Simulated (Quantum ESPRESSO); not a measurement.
# Calculated records

**Wannier-interpolated electron–phonon scattering in Pd (Fm-3m)**

It takes space group Fm-3m (No. 225, cubic). The conventional cell has a = 3.835 Å, b = 3.835 Å, c = 3.835 Å, α = 90.00°, β = 90.00°, γ = 90.00°. Nearest to Pd lie 12 Pd at 2.71 Å.

```yaml
method: DFT LDA, scalar-relativistic, plane waves, PseudoDojo 0.4.1 norm-conserving pseudopotentials
program: Quantum ESPRESSO 7.5
settings_of_one_run: cutoff 1115.7 eV, cold occupations, smearing width 0.2721 eV, n Wannier 9, projections Pd: s;p;d, frozen window top 2.5 eV over the Fermi level, coarse k mesh 8×8×8, 4×4×4 q-mesh, 12×12×12 k-mesh, fine q mesh 16×16×16, fine mesh 32×32×32, delta width 0 eV; 0 is adaptive, window 0.32 eV, temperatures (150, 200, 273, 300, 400, 500) K
cost: 11 runs, 2.1 h in all on 8 MPI ranks of Arm Neoverse N1, shared host (the runs of this entry)
notes: In doubt: a PseudoDojo file used here is known to give poor structures and forces, which bears on pressures, cells, forces and phonons. Between 150 and 500 K the resistivity rises by a factor of 3.20, against 3.33 for a straight line through the origin; phonon scattering should fall faster than that line on cooling, so the temperature dependence is not converged. The q mesh of ph.x (4×4×4), the k mesh and smearing of the ground state (12×12×12) and EPW’s coarse k mesh (8×8×8) were not varied. Only scattering by harmonic phonons counts; impurities, grain boundaries and thermal expansion are left out, and μ* is typed.
wannier_functions_band_error: 9 functions; 5 meV r.m.s.
coupling_constant_lambda_fine_k_20x20x20_q_10x10x10_width_0p15_ev_window_0p61_ev: 0.410
omega_log: 14.5 meV
tc_at_mu_star_0p13_allen_dynes: 0.37 K
resistivity_at_300_k_24x24x24: 11.8 μΩ cm
resistivity_at_300_k_32x32x32: 12.0 μΩ cm
```

[The logs of pw.x and epw.x are selected lines.]

[Logs are printed without paths, hosts, clocks, repeated set-up lines and the standing remarks that a program may print on its own settings, such as how far it seeks lower states.]

[Hosts, paths, dates, database ids (printed as entryN), source tags and the programs' standing remarks are cut or masked in the printed files.]
